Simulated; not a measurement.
# CaFeAsF: parallel and opposed starts

Aim: find out whether CaFeAsF carries moments, and which collinear order costs least.

Calculated with an electronic-structure code; PBEsol; plane-wave spin-polarised DFT, collinear, default PAW files, self-consistent single point.

Report form: the programs' logs are mostly left out.

### Step 1. The starting structure

Symmetry: Pmmn, No. 59, orthorhombic system. The conventional cell has a = 3.933 Å, b = 3.981 Å, c = 9.019 Å, α = 90.00°, β = 90.00°, γ = 90.00°. Ca has 4 F at 2.36 to 2.37 Å and 4 As at 3.21 Å nearest. Nearest to Fe lie 4 As at 2.51 to 2.62 Å and 4 Fe at 2.80 Å. Nearest to As lie 4 Fe at 2.51 to 2.62 Å and 4 Ca at 3.21 Å. Nearest to F lie 4 Ca at 2.36 to 2.37 Å. Farther neighbours and most contacts between anions are not listed.

Structure file:

```cif
data_structure
_symmetry_space_group_name_H-M 'Pmmn:1'
_symmetry_Int_Tables_number 59
_cell_length_a 3.9333
_cell_length_b 3.9813
_cell_length_c 9.0189
_cell_angle_alpha 90.000
_cell_angle_beta 90.000
_cell_angle_gamma 90.000
_cell_volume 141.23
loop_
_atom_site_label
_atom_site_type_symbol
_atom_site_symmetry_multiplicity
_atom_site_Wyckoff_symbol
_atom_site_fract_x
_atom_site_fract_y
_atom_site_fract_z
_atom_site_occupancy
Ca1 Ca 2 b 0.50000 0.00000 0.14410 1
Fe1 Fe 2 a 0.50000 0.50000 0.49186 1
As1 As 2 b 0.50000 0.00000 0.68090 1
F1 F 2 a 0.50000 0.50000 0.00055 1
```

### Step 2. Run 1 (ferro ++)

The first start has every moment pointing the same way.

Input file input.yaml:

```yaml
crystal:
  lattice:
    - [3.933336, 0.0, 0.0]
    - [0.0, 3.981276, 0.0]
    - [0.0, 0.0, 9.018918]
  atoms:
    - { symbol: Ca, position: [0.5, 0.0, 0.144095] }
    - { symbol: Ca, position: [0.0, 0.5, 0.855905] }
    - { symbol: Fe, position: [0.5, 0.5, 0.491857], spin: 2.8 }
    - { symbol: Fe, position: [0.0, 0.0, 0.508143], spin: 2.8 }
    - { symbol: As, position: [0.5, 0.0, 0.6809] }
    - { symbol: As, position: [0.0, 0.5, 0.3191] }
    - { symbol: F, position: [0.5, 0.5, 0.000549] }
    - { symbol: F, position: [0.0, 0.0, 0.999451] }
magnetization:
  spin_polarized: true
kpoints:
  mp_grid: { grid: [8, 8, 4] }
hamiltonian:
  xc: pbesol
scf:
  occupations: { method: fermi_dirac, width: 0.15 }
checkpoint:
  write: ground.run
  compress: false
  write_wavefunctions: false
  write_every: 100000
```

Launch:

```sh
$ dft run input.yaml --threads 8 --pin off --max-ram 15360MiB --backend cpu --events-out ev --progress --plain --runs-dir out
```

Wall time 19 s (8 threads of Arm Neoverse V2, shared host); peak memory 1.3 GiB.

Site moment by atom:

| atom | site moment (μB) |
| --- | --- |
| Ca1 | 0.01 |
| Ca2 | 0.01 |
| Fe3 | 2.67 |
| Fe4 | 2.67 |
| As5 | -0.02 |
| As6 | -0.02 |
| F7 | 0.00 |
| F8 | 0.00 |

The run ends ferromagnetic, with moments up to 2.67 μB.

### Step 3. Start 2: antiferro +−

Now an order with opposed moments, at the same cutoff and smearing.

Edit input.yaml of step 2 so:

```diff
@@ -9,3 +9,3 @@
     - { symbol: Fe, position: [0.5, 0.5, 0.491857], spin: 2.8 }
-    - { symbol: Fe, position: [0.0, 0.0, 0.508143], spin: 2.8 }
+    - { symbol: Fe, position: [0.0, 0.0, 0.508143], spin: -2.8 }
     - { symbol: As, position: [0.5, 0.0, 0.6809] }
```

Run time: 37 s. Hardware: 8 threads; peak memory 1.2 GiB.

Site moment by atom:

```
atom  site moment (μB)
 Ca1              0.00
 Ca2              0.00
 Fe3              2.52
 Fe4             -2.52
 As5              0.00
 As6              0.00
  F7              0.00
  F8              0.00
```

The run ends antiferromagnetic, with moments up to 2.52 μB, 11.8 meV an atom below the first run in free energy.

### Step 4. Run 3 (antiferro q=(1/2,0,0) +−+−)

Wavevectors q are in fractions of the reciprocal vectors of the first cell as typed.

The cell is doubled to 16 atoms to hold this order.

Input file input.yaml:

```yaml
crystal:
  lattice:
    - [7.866672, 0.0, 0.0]
    - [0.0, 3.981276, 0.0]
    - [0.0, 0.0, 9.018918]
  atoms:
    - { symbol: Ca, position: [0.25, 0.0, 0.144095] }
    - { symbol: Ca, position: [0.75, 0.0, 0.144095] }
    - { symbol: Ca, position: [0.0, 0.5, 0.855905] }
    - { symbol: Ca, position: [0.5, 0.5, 0.855905] }
    - { symbol: Fe, position: [0.25, 0.5, 0.491857], spin: 2.8 }
    - { symbol: Fe, position: [0.75, 0.5, 0.491857], spin: -2.8 }
    - { symbol: Fe, position: [0.0, 0.0, 0.508143], spin: 2.8 }
    - { symbol: Fe, position: [0.5, 0.0, 0.508143], spin: -2.8 }
    - { symbol: As, position: [0.25, 0.0, 0.6809] }
    - { symbol: As, position: [0.75, 0.0, 0.6809] }
    - { symbol: As, position: [0.0, 0.5, 0.3191] }
    - { symbol: As, position: [0.5, 0.5, 0.3191] }
    - { symbol: F, position: [0.25, 0.5, 0.000549] }
    - { symbol: F, position: [0.75, 0.5, 0.000549] }
    - { symbol: F, position: [0.0, 0.0, 0.999451] }
    - { symbol: F, position: [0.5, 0.0, 0.999451] }
magnetization:
  spin_polarized: true
kpoints:
  mp_grid: { grid: [4, 8, 4] }
hamiltonian:
  xc: pbesol
scf:
  occupations: { method: fermi_dirac, width: 0.15 }
checkpoint:
  write: ground.run
  compress: false
  write_wavefunctions: false
  write_every: 100000
```

It took 37 s on 8 threads; peak memory 3 GiB.

Site moment by atom:

```
atom  site moment (μB)
 Ca1              0.00
 Ca2              0.00
 Ca3              0.00
 Ca4              0.00
 Fe5              2.61
 Fe6             -2.61
 Fe7              2.61
 Fe8             -2.61
 As9              0.00
As10              0.00
As11              0.00
As12              0.00
 F13              0.00
 F14              0.00
 F15              0.00
 F16              0.00
```

The run ends antiferromagnetic, with moments up to 2.61 μB, 26.4 meV an atom below the first run in free energy.

### Step 5. Start 4: antiferro q=(0,1/2,0) +−+−

A self-consistent run from these starting moments shows which magnetic state they lead to.

The cell is doubled to 16 atoms to hold this order.

This run holds the same structure in another cell (a 7.867 → 3.933 Å, b 3.981 → 7.963 Å).

Input file input.yaml:

```yaml
crystal:
  lattice:
    - [3.933336, 0.0, 0.0]
    - [0.0, 7.962552, 0.0]
    - [0.0, 0.0, 9.018918]
  atoms:
    - { symbol: Ca, position: [0.5, 0.0, 0.144095] }
    - { symbol: Ca, position: [0.5, 0.5, 0.144095] }
    - { symbol: Ca, position: [0.0, 0.25, 0.855905] }
    - { symbol: Ca, position: [0.0, 0.75, 0.855905] }
    - { symbol: Fe, position: [0.5, 0.25, 0.491857], spin: 2.8 }
    - { symbol: Fe, position: [0.5, 0.75, 0.491857], spin: -2.8 }
    - { symbol: Fe, position: [0.0, 0.0, 0.508143], spin: 2.8 }
    - { symbol: Fe, position: [0.0, 0.5, 0.508143], spin: -2.8 }
    - { symbol: As, position: [0.5, 0.0, 0.6809] }
    - { symbol: As, position: [0.5, 0.5, 0.6809] }
    - { symbol: As, position: [0.0, 0.25, 0.3191] }
    - { symbol: As, position: [0.0, 0.75, 0.3191] }
    - { symbol: F, position: [0.5, 0.25, 0.000549] }
    - { symbol: F, position: [0.5, 0.75, 0.000549] }
    - { symbol: F, position: [0.0, 0.0, 0.999451] }
    - { symbol: F, position: [0.0, 0.5, 0.999451] }
magnetization:
  spin_polarized: true
kpoints:
  mp_grid: { grid: [8, 4, 4] }
hamiltonian:
  xc: pbesol
scf:
  occupations: { method: fermi_dirac, width: 0.15 }
checkpoint:
  write: ground.run
  compress: false
  write_wavefunctions: false
  write_every: 100000
```

Elapsed: 37 s, on 8 threads; peak memory 3 GiB; 4.8 min of CPU time.

The run ends antiferromagnetic, with moments up to 2.61 μB, 19.5 meV an atom below the first run in free energy.

### Step 6. Start 5: antiferro q=(1/2,1/2,0) +−+−

The density is converged from the given moments; the state reached depends on that start.

The cell is doubled to 16 atoms to hold this order.

This run holds the same structure in another cell (a 3.933 → 7.867 Å, b 7.963 → 5.597 Å, γ 90.0 → 45.3°).

Input file input.yaml:

```yaml
crystal:
  lattice:
    - [7.866672, 0.0, 0.0]
    - [3.933336, 3.981276, 0.0]
    - [0.0, 0.0, 9.018918]
  atoms:
    - { symbol: Ca, position: [0.25, 0.0, 0.144095] }
    - { symbol: Ca, position: [0.75, 0.0, 0.144095] }
    - { symbol: Ca, position: [0.75, 0.5, 0.855905] }
    - { symbol: Ca, position: [0.25, 0.5, 0.855905] }
    - { symbol: Fe, position: [0.0, 0.5, 0.491857], spin: 2.8 }
    - { symbol: Fe, position: [0.5, 0.5, 0.491857], spin: -2.8 }
    - { symbol: Fe, position: [0.0, 0.0, 0.508143], spin: 2.8 }
    - { symbol: Fe, position: [0.5, 0.0, 0.508143], spin: -2.8 }
    - { symbol: As, position: [0.25, 0.0, 0.6809] }
    - { symbol: As, position: [0.75, 0.0, 0.6809] }
    - { symbol: As, position: [0.75, 0.5, 0.3191] }
    - { symbol: As, position: [0.25, 0.5, 0.3191] }
    - { symbol: F, position: [0.0, 0.5, 0.000549] }
    - { symbol: F, position: [0.5, 0.5, 0.000549] }
    - { symbol: F, position: [0.0, 0.0, 0.999451] }
    - { symbol: F, position: [0.5, 0.0, 0.999451] }
magnetization:
  spin_polarized: true
kpoints:
  mp_grid: { grid: [4, 8, 4] }
hamiltonian:
  xc: pbesol
scf:
  occupations: { method: fermi_dirac, width: 0.15 }
checkpoint:
  write: ground.run
  compress: false
  write_wavefunctions: false
  write_every: 100000
```

Wall time 40 s (8 threads); peak memory 3.1 GiB.

The run ends antiferromagnetic, with moments up to 2.63 μB, 30.0 meV an atom below the first run in free energy.

### Step 7. The states side by side

Lowest of the starts tried; no proof of the ground state. Ranking, by row:

```
                 typed order        final state  order kept  energy over the lowest (meV an atom)  energy (meV a magnetic atom)  largest moment (μB)  net moment (μB a cell)  atoms
antiferro q=(1/2,1/2,0) +-+-  antiferromagnetic         yes                                     0                             0                2.628                       0     16
  antiferro q=(1/2,0,0) +-+-  antiferromagnetic         yes                                 3.619                         14.48                 2.61                       0     16
  antiferro q=(0,1/2,0) +-+-  antiferromagnetic         yes                                 10.51                         42.04                2.613                       0     16
                antiferro +-  antiferromagnetic         yes                                 18.13                         72.51                2.524                       0      8
                    ferro ++      ferromagnetic         yes                                 29.97                         119.9                2.667                   5.546      8
```

### Step 8. What came out

```yaml
lowest_state_found: antiferromagnetic (typed antiferro q=(1/2,1/2,0) +−+−)
largest_site_moment_in_that_state: 2.63 μB
net_moment_a_cell_in_that_state: 0 μB
next_state: antiferromagnetic, 14.5 meV a magnetic atom higher
```

In words: Of the runs that finished, the antiferromagnetic state from the start «antiferro q=(1/2,1/2,0) +−+−» lies lowest, with moments up to 2.63 μB, 14 meV a magnetic atom below the next, another antiferromagnetic state. The moments on Fe change by no more than 6 % between the orders, so they keep their size. These are free energies at a smearing of 0.15 eV; extrapolated to zero width the step to the next state is 18.5 meV a magnetic atom.

To bear in mind: Only free energies at a smearing of 0.15 eV are compared; with states at the Fermi level the differences shift at zero width. Only 5 distinct collinear end states were compared; further patterns, canted and longer-period orders are not in the ranking. The cell is a computed entry of a database, at its computed volume; whether it is the phase that this substance takes at low temperature was not checked, so the results belong to this structure alone. This state has no gap, for one spin at least. Whether the real crystal is a metal was not checked: correlation or a distortion that this level or cell lacks can open a gap in such compounds.

[Logs and program files are shortened in this print: banners, set-up blocks, solver, clock and traceback lines can be left out without a mark of their own.]

[Logs are printed without paths, hosts, clocks, repeated set-up lines and the standing remarks that a program may print on its own settings, such as how far it seeks lower states.]

[Hosts, paths, dates, database ids (printed as entryN), source tags and the programs' standing remarks are cut or masked in the printed files.]

[Where a cell is said to come from a database of computed structures, the database is the Materials Project.]
